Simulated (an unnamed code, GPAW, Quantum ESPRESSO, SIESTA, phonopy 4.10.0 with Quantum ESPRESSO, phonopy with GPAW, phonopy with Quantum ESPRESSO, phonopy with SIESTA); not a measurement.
## CsLiMoO4 (F-43m): zone-centre modes from displaced atoms

Wanted: relaxed cell and Γ modes of CsLiMoO4 (F-43m), from more than one program.

Calculated with Quantum ESPRESSO 7.5; DFT LDA, plane waves, GBRV ultrasoft pseudopotentials (first level).

**1. The structure**

Symmetry: F-43m, No. 216, cubic system. The conventional cell has a = 8.392 Å, b = 8.392 Å, c = 8.392 Å, α = 90.00°, β = 90.00°, γ = 90.00°. Nearest to Cs lie 12 O at 3.49 Å. Nearest to Li lie 4 O at 1.87 Å. Nearest to Mo lie 4 O at 1.76 Å. Nearest to O lie 1 Mo at 1.76 Å and 1 Li at 1.87 Å and 3 Cs at 3.49 Å. Farther neighbours and most contacts between anions are not listed.

**2. A first look**

A cheap run with smearing and empty bands tells whether the crystal has a gap, which sets the smearing width and the k meshes later on.

This step: DFT LDA, scalar-relativistic, plane waves, PAW; PAW set soft_1 (unnamed code).

Contents of input.yaml:

```yaml
crystal:
  lattice:
    - [0.0, 4.19603097, 4.19603097]
    - [4.19603097, 0.0, 4.19603097]
    - [4.19603097, 4.19603097, 0.0]
  atoms:
    - { symbol: Cs, position: [0.75, 0.75, 0.75] }
    - { symbol: Li, position: [0.5, 0.5, 0.5] }
    - { symbol: Mo, position: [0.25, 0.25, 0.25] }
    - { symbol: O, position: [0.88636748, 0.37121084, 0.37121084] }
    - { symbol: O, position: [0.37121084, 0.37121084, 0.88636748] }
    - { symbol: O, position: [0.37121084, 0.88636748, 0.37121084] }
    - { symbol: O, position: [0.37121084, 0.37121084, 0.37121084] }
kpoints:
  mp_grid: { grid: [4, 4, 4] }
hamiltonian:
  xc: lda
  pseudopotentials: { kind: paw, paw: { folder: soft_1 }, xc_functional: pbe }
scf:
  occupations: { method: gaussian, width: 0.1 }
output:
  forces: true
  stress: true
  eigenvalues: true
```

On the command line:

```bash
$ dft run input.yaml --threads 4 --pin off --max-ram 9216MiB --backend cpu --events-out ev --progress --plain --runs-dir out
```

Numbers of over 12 decimals in the logs are rounded to 6 here.

The log of the run:

```text
Engine: dft, x86_64-unknown-linux-gnu
Pseudopotentials: kind: paw
Pseudopotential: Cs, paw, valence charge 9, recommended cutoff 420 eV (normal), soft_1/Cs.paw
Pseudopotential: Li, paw, valence charge 3, recommended cutoff 420 eV (normal), soft_1/Li.paw
Pseudopotential: Mo, paw, valence charge 14, recommended cutoff 420 eV (normal), soft_1/Mo.paw
Pseudopotential: O, paw, valence charge 6, recommended cutoff 420 eV (normal), soft_1/O.paw
Functional definition: SPW92
  exchange = slater_x
  correlation = pw_c
Crystal: 7 atoms, lattice volume = 147.756 Å³
Basis set: ecut = 420 eV, 2891 PW (Γ)
Bands: 32, of which v1, the nominal top of the filled ones, is band 25 counted from 1 (24 counted from 0)
Symmetry: 24 space group operations
Space group: F-43m (ITA 216), of the structure as read, at distance tolerance 5.3e-5 Å
k-points: 8 of 64 (time reversal used)
[...]
atom   2  Li     0.00000000    -0.00000000    -0.00000000
  atom   3  Mo     0.00000000    -0.00000000     0.00000000
  atom   4  O     -0.05201468     0.05201468     0.05201468
  atom   5  O      0.05201468     0.05201468    -0.05201468
  atom   6  O      0.05201468    -0.05201468     0.05201468
  atom   7  O     -0.05201468    -0.05201468    -0.05201468
  max |Σ_I F_I| component: 2.22e-16 eV/Å
--- Stress (GPa, compression-positive) ---
       -2.048942       0.000000      -0.000000
        0.000000      -2.048942       0.000000
       -0.000000       0.000000      -2.048942
  P = ⅓ Tr σ = -2.0489 GPa (-20.489 kbar)
--- Band table (eV; the first three rows and the last of 8) ---
  k-point 0: bands = [... 21 lower, 0.4151, 1.6949, 1.6949, 1.6949, 6.1682, 6.3372, 6.3372, 8.4491, ... 2 higher]
  k-point 1: bands = [... 21 lower, 0.6282, 1.5117, 1.5117, 1.6975, 6.4237, 6.4237, 6.8235, 8.0414, ... 2 higher]
  k-point 2: bands = [... 21 lower, 0.8592, 1.2151, 1.2151, 1.7002, 6.5189, 6.5189, 7.4454, 8.1756, ... 2 higher]
  k-point 7: bands = [... 21 lower, 1.1097, 1.3198, 1.3795, 1.3935, 6.2807, 6.6781, 7.5292, 8.1736, ... 2 higher]
[key lines of the parts left out:]
SCF converged after 9 iterations
Free energy (F): -12775.495575 eV
Fermi energy:    3.919801 eV
```

Run time: 2.2 s. Hardware: 4 threads of Intel Xeon at 2.70GHz, shared host; peak memory 0.43 GiB; 4.8 s of CPU time.

Numbers from this step:

```
pressure          : -2.049 GPa
gap on the k-mesh : 4.437 eV
volume per atom   : 21.11 Å³
```

A gap of 4.4 eV opens on this mesh, so the crystal is taken as an insulator; the start stands at -2.0 GPa.

**3. The level's own cell, Quantum ESPRESSO LDA**

A level has its own equilibrium cell, which is sought here; levels that aren't relaxed below take the first one's cell. Plane waves with GBRV ultrasoft potentials: the basis doesn't move with the atoms and converges with the cutoff.

This step: DFT LDA, plane waves, GBRV ultrasoft pseudopotentials (Quantum ESPRESSO 7.5).

Contents of relax.py:

```python
import os
import numpy as np
from ase.io import read, write
from ase.calculators.espresso import Espresso, EspressoProfile
from ase.constraints import FixSymmetry
from ase.optimize import BFGS
from ase.filters import FrechetCellFilter

def calculator(label):
    return Espresso(profile=EspressoProfile(command='mpirun -n 4 pw.x -nk 4', pseudo_dir=os.path.abspath('pseudo')), directory=label,
                    pseudopotentials={'Cs': 'Cs.upf', 'Li': 'Li.upf', 'Mo': 'Mo.upf', 'O': 'O.upf'}, kpts=(4, 4, 4),
                    input_data=dict(ecutwfc=61.0, ecutrho=366.0, occupations='smearing', smearing='gaussian', degauss=0.002, conv_thr=1e-10,
                                    mixing_beta=0.7, electron_maxstep=200, tprnfor=True, tstress=True, disk_io='none'))

atoms = read('POSCAR')
atoms.set_constraint(FixSymmetry(atoms, symprec=1e-3))
atoms.calc = calculator('relax')
opt = BFGS(FrechetCellFilter(atoms), trajectory='relax.traj')
if not opt.run(fmax=0.002, steps=80):
    raise RuntimeError('relaxation not converged')
print('cell', atoms.cell.cellpar().round(4), 'volume per atom', round(atoms.get_volume() / len(atoms), 4))
```

Contents of POSCAR:

```
Cs Li Mo O 
 1.0000000000000000
     0.0000000000000000    4.1960309699999998    4.1960309699999998
     4.1960309699999998    0.0000000000000000    4.1960309699999998
     4.1960309699999998    4.1960309699999998    0.0000000000000000
 Cs  Li  Mo  O  
   1   1   1   4
Direct
  0.7500000000000000  0.7500000000000000  0.7500000000000000
  0.5000000000000000  0.5000000000000000  0.5000000000000000
  0.2500000000000000  0.2500000000000000  0.2500000000000000
  0.8863674800000001  0.3712108400000001  0.3712108399999999
  0.3712108399999999  0.3712108399999999  0.8863674800000001
  0.3712108400000001  0.8863674800000001  0.3712108399999999
  0.3712108400000000  0.3712108400000000  0.3712108400000000
```

On the command line:

```bash
$ python relax.py
```

The log of the run:

```text
[clock times left out]
Step          Energy          fmax
BFGS:    0    -4714.299494        0.233361
BFGS:    1    -4714.301688        0.218765
BFGS:    2    -4714.331100        0.347731
BFGS:    3    -4714.336695        0.215453
BFGS:    4    -4714.338291        0.024844
BFGS:    5    -4714.338427        0.001314
cell [ 5.8392  5.8392  5.8392 60.     60.     60.    ] volume per atom 20.1121
```

Hardware: 4 MPI ranks.

The steps of the relaxation:

```csv
step,energy less that of the first step (eV),largest force (eV/Å),volume (Å³)
1,0.0000,0.0055,147.76
2,-0.0022,0.0366,147.55
3,-0.0316,0.3518,142.74
4,-0.0372,0.2187,141.22
5,-0.0388,0.0253,140.68
6,-0.0389,0.0013,140.78
```

```csv
"conventional cell, symmetrised",before,after,change
a (Å),8.392,8.258,-1.6 %
b (Å),8.392,8.258,-1.6 %
c (Å),8.392,8.258,-1.6 %
volume (Å³/atom),21.11,20.11,-4.7 %
```

The atoms that moved most (Å, as changes of fractional coordinates times the final cell):

```csv
atom,dx,dy,dz,length
O7,0.013,0.013,0.013,0.022
O4,0.013,-0.013,-0.013,0.022
O5,-0.013,-0.013,0.013,0.022
O6,-0.013,0.013,-0.013,0.022
```

The relaxed structure:

```
CELL_PARAMETERS angstrom
0.00000 4.12897 4.12897
4.12897 0.00000 4.12897
4.12897 4.12897 0.00000
ATOMIC_POSITIONS crystal
Cs 0.75000 0.75000 0.75000
Li 0.50000 0.50000 0.50000
Mo 0.25000 0.25000 0.25000
O 0.88179 0.37274 0.37274
O 0.37274 0.37274 0.88179
O 0.37274 0.88179 0.37274
O 0.37274 0.37274 0.37274
```

Numbers from this step:

* volume per atom: 20.11 Å³

The cutoff is raised for this step, since the stress converges more slowly than the forces and a low one would shrink the cell.

**4. Displaced cells, Quantum ESPRESSO LDA (own cell)**

At the zone centre all cells move alike, so single atoms of the unit cell are moved, by 0.02 Å along the few directions that symmetry leaves unlike.

Contents of forces.py:

```python
import os
import numpy as np
from ase.io import read, write
from ase.calculators.espresso import Espresso, EspressoProfile
from glob import glob

def calculator(label):
    return Espresso(profile=EspressoProfile(command='mpirun -n 4 pw.x -nk 4', pseudo_dir=os.path.abspath('pseudo')), directory=label,
                    pseudopotentials={'Cs': 'Cs.upf', 'Li': 'Li.upf', 'Mo': 'Mo.upf', 'O': 'O.upf'}, kpts=(4, 4, 4),
                    input_data=dict(ecutwfc=45.0, ecutrho=270.0, occupations='smearing', smearing='gaussian', degauss=0.002, conv_thr=1e-10,
                                    mixing_beta=0.7, electron_maxstep=200, tprnfor=True, tstress=False, disk_io='none'))

forces = []
for name in sorted(glob('POSCAR-*')):
    atoms = read(name, format='vasp')
    atoms.calc = calculator(name.replace('POSCAR', 'disp'))
    forces.append(atoms.get_forces())
    print(name, 'energy', round(atoms.get_potential_energy(), 6), 'eV  largest force', round(float(abs(forces[-1]).max()), 5), 'eV/A', flush=True)
np.save('forces.npy', np.array(forces))
```

Contents of POSCAR:

```
Cs Li Mo O 
 1.0000000000000000
     0.0000000000000000    4.1289728000000006    4.1289728000000006
     4.1289728000000006    0.0000000000000000    4.1289728000000006
     4.1289728000000006    4.1289728000000006    0.0000000000000000
 Cs  Li  Mo  O  
   1   1   1   4
Direct
  0.7500000000000000  0.7500000000000000  0.7500000000000001
  0.5000000000000000  0.5000000000000000  0.5000000000000000
  0.2500000000000000  0.2500000000000000  0.2500000000000000
  0.8817899750000001  0.3727366750000001  0.3727366750000000
  0.3727366749999999  0.3727366749999999  0.8817899750000001
  0.3727366750000001  0.8817899750000001  0.3727366750000000
  0.3727366750000000  0.3727366750000000  0.3727366750000001
```

Contents of displace.py:

```python
import phonopy
from phonopy.interface.calculator import read_crystal_structure, write_supercells_with_displacements

cell, info = read_crystal_structure('POSCAR', interface_mode='vasp')
ph = phonopy.Phonopy(cell, supercell_matrix=[1, 1, 1], primitive_matrix='P')
ph.generate_displacements(distance=0.02)
write_supercells_with_displacements('vasp', ph.supercell, ph.supercells_with_displacements)
ph.save('phonopy_disp.yaml')
print(len(ph.supercells_with_displacements), 'displaced supercells of', len(ph.supercell), 'atoms')
```

On the command line:

```bash
$ python displace.py
$ python forces.py
```

The log of the run:

```text
POSCAR-001 energy -4714.28886 eV  largest force 0.01482 eV/A
POSCAR-002 energy -4714.287507 eV  largest force 0.09771 eV/A
POSCAR-003 energy -4714.276228 eV  largest force 0.89261 eV/A
POSCAR-004 energy -4714.282681 eV  largest force 0.43718 eV/A
POSCAR-005 energy -4714.283233 eV  largest force 0.4025 eV/A
```

The largest force components lie between 0.015 and 0.89 eV/Å. The forces are taken at 45 Ry, well under the cutoff of the relaxation, so they carry a larger basis error.

**5. From forces to phonons, Quantum ESPRESSO LDA (own cell)**

Forces over shifts give the constants, symmetry fills in the rest, and the drift of the forces is removed so that the acoustic modes vanish at Γ.

Contents of phonons.py:

```python
import numpy as np
import phonopy

ph = phonopy.load('phonopy_disp.yaml', produce_fc=False, is_nac=False)
f = np.load('forces.npy')
ph.forces = f - f.mean(axis=1, keepdims=True)
ph.produce_force_constants()
ph.symmetrize_force_constants()
ph.run_qpoints([[0, 0, 0]])
print('THz', np.round(ph.qpoints.frequencies[0], 3))
ph.set_irreps([0, 0, 0], degeneracy_tolerance=0.05)
ph.show_irreps()
```

On the command line:

```bash
$ python phonons.py
```

The log of the run:

```text
THz [-2.97  -2.97  -2.97  -0.     0.     0.     1.133  1.133  1.133  8.757
  8.757  9.615  9.615  9.615 15.803 15.803 15.803 26.883 26.883 26.883
 29.239]

-------------------------------
  Irreducible representations
-------------------------------
q-point: [0. 0. 0.]
Point group: -43m
Point group at q-point: -43m

Original rotation matrices:

     1         2         3         4         5         6
 --------  --------  --------  --------  --------  --------
  1  0  0   0  1  0   0  0  1  -1 -1 -1  -1 -1 -1   1  0  0
  0  1  0   0  0  1  -1 -1 -1   1  0  0   0  0  1  -1 -1 -1
  0  0  1  -1 -1 -1   1  0  0   0  1  0   0  1  0   0  0  1

     7         8         9        10        11        12
 --------  --------  --------  --------  --------  --------
  0  1  0   0  0  1  -1 -1 -1   1  0  0   0  1  0   0  0  1
  1  0  0   0  1  0   1  0  0   0  1  0   0  0  1  -1 -1 -1
 -1 -1 -1   1  0  0   0  0  1  -1 -1 -1   1  0  0   0  1  0

    13        14        15        16        17        18
 --------  --------  --------  --------  --------  --------
  1  0  0   0  1  0   0  0  1  -1 -1 -1   0  1  0   0  0  1
 -1 -1 -1   1  0  0   0  1  0   0  0  1  -1 -1 -1   1  0  0
  0  1  0   0  0  1  -1 -1 -1   1  0  0   0  0  1  -1 -1 -1

    19        20        21        22        23        24
 --------  --------  --------  --------  --------  --------
 -1 -1 -1   1  0  0   0  0  1  -1 -1 -1   1  0  0   0  1  0
  0  1  0   0  0  1   1  0  0   0  1  0   0  0  1  -1 -1 -1
  1  0  0   0  1  0   0  1  0   0  0  1  -1 -1 -1   1  0  0

Transformation matrix:

 0.000  0.500  0.500
-0.500 -0.500  0.000
 0.500  0.000  0.500

Rotation matrices after transformation matrix:

     E        S4        C2        S4        C2        sgd
 --------  --------  --------  --------  --------  --------
  1  0  0   0  1  0  -1  0  0   0 -1  0   1  0  0   0  1  0
  0  1  0  -1  0  0   0 -1  0   1  0  0   0 -1  0   1  0  0
  0  0  1   0  0 -1   0  0  1   0  0 -1   0  0 -1   0  0  1

    C2        sgd       C3        sgd       C3        S4
 --------  --------  --------  --------  --------  --------
 -1  0  0   0 -1  0   0  0  1   0  0 -1   0  0  1   0  0 -1
  0  1  0  -1  0  0   1  0  0   0  1  0  -1  0  0   0 -1  0
  0  0 -1   0  0  1   0  1  0  -1  0  0   0 -1  0   1  0  0

    C3        sgd       C3        S4        C3        S4
 --------  --------  --------  --------  --------  --------
  0  0 -1   0  0  1   0  0 -1   0  0  1   0  1  0  -1  0  0
  1  0  0   0  1  0  -1  0  0   0 -1  0   0  0  1   0  0 -1
  0 -1  0   1  0  0   0  1  0  -1  0  0   1  0  0   0  1  0

    C3        sgd       C3        sgd       C3        S4
 --------  --------  --------  --------  --------  --------
  0 -1  0   1  0  0   0 -1  0   1  0  0   0  1  0  -1  0  0
  0  0  1   0  0 -1   0  0 -1   0  0  1   0  0 -1   0  0  1
 -1  0  0   0 -1  0   1  0  0   0  1  0  -1  0  0   0 -1  0

Character table:

  1 (  -2.970): T1
    ( 3,   0.0) ( 1,   0.0) ( 1, 180.0) ( 1,   0.0) ( 1, 180.0) ( 1, 180.0)
    ( 1, 180.0) ( 1, 180.0) ( 0,   0.0) ( 1, 180.0) ( 0,   0.0) ( 1,   0.0)
    ( 0,   0.0) ( 1, 180.0) ( 0,   0.0) ( 1,   0.0) ( 0,   0.0) ( 1,   0.0)
    ( 0,   0.0) ( 1, 180.0) ( 0,   0.0) ( 1, 180.0) ( 0,   0.0) ( 1,   0.0)

  4 (  -0.000): T2
    ( 3,   0.0) ( 1, 180.0) ( 1, 180.0) ( 1, 180.0) ( 1, 180.0) ( 1,   0.0)
    ( 1, 180.0) ( 1,   0.0) ( 0,   0.0) ( 1,   0.0) ( 0,   0.0) ( 1, 180.0)
    ( 0,   0.0) ( 1,   0.0) ( 0,   0.0) ( 1, 180.0) ( 0,   0.0) ( 1, 180.0)
    ( 0,   0.0) ( 1,   0.0) ( 0,   0.0) ( 1,   0.0) ( 0,   0.0) ( 1, 180.0)

  7 (   1.133): T2
    ( 3,   0.0) ( 1, 180.0) ( 1, 180.0) ( 1, 180.0) ( 1, 180.0) ( 1,   0.0)
    ( 1, 180.0) ( 1,   0.0) ( 0,   0.0) ( 1,   0.0) ( 0,   0.0) ( 1, 180.0)
    ( 0,   0.0) ( 1,   0.0) ( 0,   0.0) ( 1, 180.0) ( 0,   0.0) ( 1, 180.0)
    ( 0,   0.0) ( 1,   0.0) ( 0,   0.0) ( 1,   0.0) ( 0,   0.0) ( 1, 180.0)

 10 (   8.757): E
    ( 2,   0.0) ( 0,   0.0) ( 2,   0.0) ( 0,   0.0) ( 2,   0.0) ( 0,   0.0)
    ( 2,   0.0) ( 0,   0.0) ( 1, 180.0) ( 0,   0.0) ( 1, 180.0) ( 0,   0.0)
    ( 1, 180.0) ( 0,   0.0) ( 1, 180.0) ( 0,   0.0) ( 1, 180.0) ( 0,   0.0)
    ( 1, 180.0) ( 0,   0.0) ( 1, 180.0) ( 0,   0.0) ( 1, 180.0) ( 0,   0.0)

 12 (   9.615): T2
[...]
15 (  15.803): T2
[...]
18 (  26.883): T2
    ( 3,   0.0) ( 1, 180.0) ( 1, 180.0) ( 1, 180.0) ( 1, 180.0) ( 1,   0.0)
    ( 1, 180.0) ( 1,   0.0) ( 0,   0.0) ( 1,   0.0) ( 0,   0.0) ( 1, 180.0)
    ( 0,   0.0) ( 1,   0.0) ( 0,   0.0) ( 1, 180.0) ( 0,   0.0) ( 1, 180.0)
    ( 0,   0.0) ( 1,   0.0) ( 0,   0.0) ( 1,   0.0) ( 0,   0.0) ( 1, 180.0)

 21 (  29.239): A1
    ( 1,   0.0) ( 1,   0.0) ( 1,   0.0) ( 1,   0.0) ( 1,   0.0) ( 1,   0.0)
    ( 1,   0.0) ( 1,   0.0) ( 1,   0.0) ( 1,   0.0) ( 1,   0.0) ( 1,   0.0)
    ( 1,   0.0) ( 1,   0.0) ( 1,   0.0) ( 1,   0.0) ( 1,   0.0) ( 1,   0.0)
    ( 1,   0.0) ( 1,   0.0) ( 1,   0.0) ( 1,   0.0) ( 1,   0.0) ( 1,   0.0)
```

Numbers from this step:

```yaml
highest_optical_zone_centre_mode_no_lo_to_term: 975.3 cm⁻¹
lowest_optical_zone_centre_mode: -99.05 cm⁻¹
```

No LO-TO term; unit eigenvectors of the mass-weighted matrix. Modes at Γ, with each element's share of the kinetic energy (negative means imaginary):

```csv
mode,frequency (cm⁻¹),symmetry,Cs %,Li %,Mo %,O %
1,-99.0,T1,0,0,0,100
2,-99.0,T1,0,0,0,100
3,-99.0,T1,0,0,0,100
4,0.0,T2,44,2,32,21
5,0.0,T2,44,2,32,21
6,0.0,T2,44,2,32,21
7,37.8,T2,56,1,23,20
8,37.8,T2,56,1,23,20
9,37.8,T2,56,1,23,20
10,292.1,E,0,0,0,100
11,292.1,E,0,0,0,100
12,320.7,T2,0,2,21,77
13,320.7,T2,0,2,21,77
14,320.7,T2,0,2,21,77
15,527.1,T2,0,93,7,0
16,527.1,T2,0,93,7,0
17,527.1,T2,0,93,7,0
18,896.7,T2,0,1,17,82
19,896.7,T2,0,1,17,82
20,896.7,T2,0,1,17,82
21,975.3,A1,0,0,0,100
```

Displacements in mode 3 (-99.0 cm⁻¹), the largest set to 1:
```
Cs1  0.00  0.00  0.00
Li2  0.00  0.00  0.00
Mo3  0.00  0.00  0.00
O4  -0.51 -1.00  0.49
O5  -0.35  1.00  0.65
O6   0.35 -0.14 -0.49
O7   0.51  0.14 -0.65
```

Displacements in mode 21 (975.3 cm⁻¹), the largest set to 1:
```
Cs1  0.00  0.00  0.00
Li2  0.00  0.00  0.00
Mo3  0.00  0.00  0.00
O4   1.00 -1.00 -1.00
O5  -1.00 -1.00  1.00
O6  -1.00  1.00 -1.00
O7   1.00  1.00  1.00
```

The lowest optical mode at Γ is imaginary, 99i cm⁻¹.

**6. The level's own cell, GPAW LDA**

A level has its own equilibrium cell, which is sought here; levels that aren't relaxed below take the first one's cell. Plane waves don't move with the atoms and converge with the cutoff; the PAW setups add fixed atomic parts.

This step: DFT LDA, scalar-relativistic, plane waves, GPAW PAW setups (GPAW 26.7.0).

Contents of relax.py:

```python
import os
import numpy as np
from ase.io import read, write
from gpaw import GPAW, PW, FermiDirac
from ase.constraints import FixSymmetry
from ase.optimize import BFGS
from ase.filters import FrechetCellFilter

def calculator(label):
    return GPAW(mode=PW(850), xc='LDA', kpts={'size': (4, 4, 4), 'gamma': True}, occupations=FermiDirac(0.01),
                convergence={'forces': 1e-4, 'density': 1e-7}, maxiter=200, txt=label + '.txt')

atoms = read('POSCAR')
atoms.set_constraint(FixSymmetry(atoms, symprec=1e-3))
atoms.calc = calculator('relax')
opt = BFGS(FrechetCellFilter(atoms), trajectory='relax.traj')
if not opt.run(fmax=0.002, steps=80):
    raise RuntimeError('relaxation not converged')
print('cell', atoms.cell.cellpar().round(4), 'volume per atom', round(atoms.get_volume() / len(atoms), 4))
```

POSCAR is that of step 4.

On the command line:

```bash
$ mpirun -n 4 gpaw python relax.py
```

The log of the run:

```text
[clock times left out]
Step          Energy          fmax
BFGS:    0      -54.727268        1.051190
BFGS:    1      -54.767357        0.234842
BFGS:    2      -54.769338        0.034033
BFGS:    3      -54.769389        0.031240
BFGS:    4      -54.769876        0.042522
BFGS:    5      -54.770121        0.032976
BFGS:    6      -54.770196        0.008434
BFGS:    7      -54.770199        0.000884
cell [ 5.848  5.848  5.848 60.    60.    60.   ] volume per atom 20.2031
cell [ 5.848  5.848  5.848 60.    60.    60.   ] volume per atom 20.2031
cell [ 5.848  5.848  5.848 60.    60.    60.   ] volume per atom 20.2031
cell [ 5.848  5.848  5.848 60.    60.    60.   ] volume per atom 20.2031
```

Hardware: 4 MPI ranks.

Relaxation path:

```csv
step,energy less that of the first step (eV),largest force (eV/Å),volume (Å³)
1,0.0000,1.0512,140.78
2,-0.0401,0.2350,140.59
3,-0.0421,0.0044,140.56
4,-0.0421,0.0026,140.59
5,-0.0426,0.0425,141.01
6,-0.0429,0.0329,141.29
7,-0.0429,0.0084,141.43
8,-0.0429,0.0009,141.42
```

```csv
"conventional cell, symmetrised",before,after,change
a (Å),8.258,8.270,+0.2 %
b (Å),8.258,8.270,+0.2 %
c (Å),8.258,8.270,+0.2 %
volume (Å³/atom),20.11,20.20,+0.5 %
```

The atoms that moved most (Å, as changes of fractional coordinates times the final cell):

```csv
atom,dx,dy,dz,length
O7,-0.013,-0.013,-0.013,0.022
O5,0.013,0.013,-0.013,0.022
O4,-0.013,0.013,0.013,0.022
O6,0.013,-0.013,0.013,0.022
```

The relaxed structure:

```xyz
7
Lattice="0.0000 4.1352 4.1352 4.1352 0.0000 4.1352 4.1352 4.1352 0.0000" Properties=species:S:1:pos:R:3 pbc="T T T"
Cs    6.2028    6.2028    6.2028
Li    4.1352    4.1352    4.1352
Mo    2.0676    2.0676    2.0676
O     3.0700    5.2003    5.2003
O     5.2003    5.2003    3.0700
O     5.2003    3.0700    5.2003
O     3.0700    3.0700    3.0700
```

Worked out from the results:

```yaml
volume_per_atom: 20.20 Å³
```

Its volume is 0.5 % above that of the first level. The cutoff is raised for this step, since the stress converges more slowly than the forces and a low one would shrink the cell.

[end of part 1 of 3]

[Host names and launcher messages were left out of these logs when they were recorded.]

[Logs are printed without paths, hosts, clocks, repeated set-up lines and the standing remarks that a program may print on its own settings, such as how far it seeks lower states.]

[Hosts, paths, dates, database ids (printed as entryN), source tags and the programs' standing remarks are cut or masked in the printed files.]
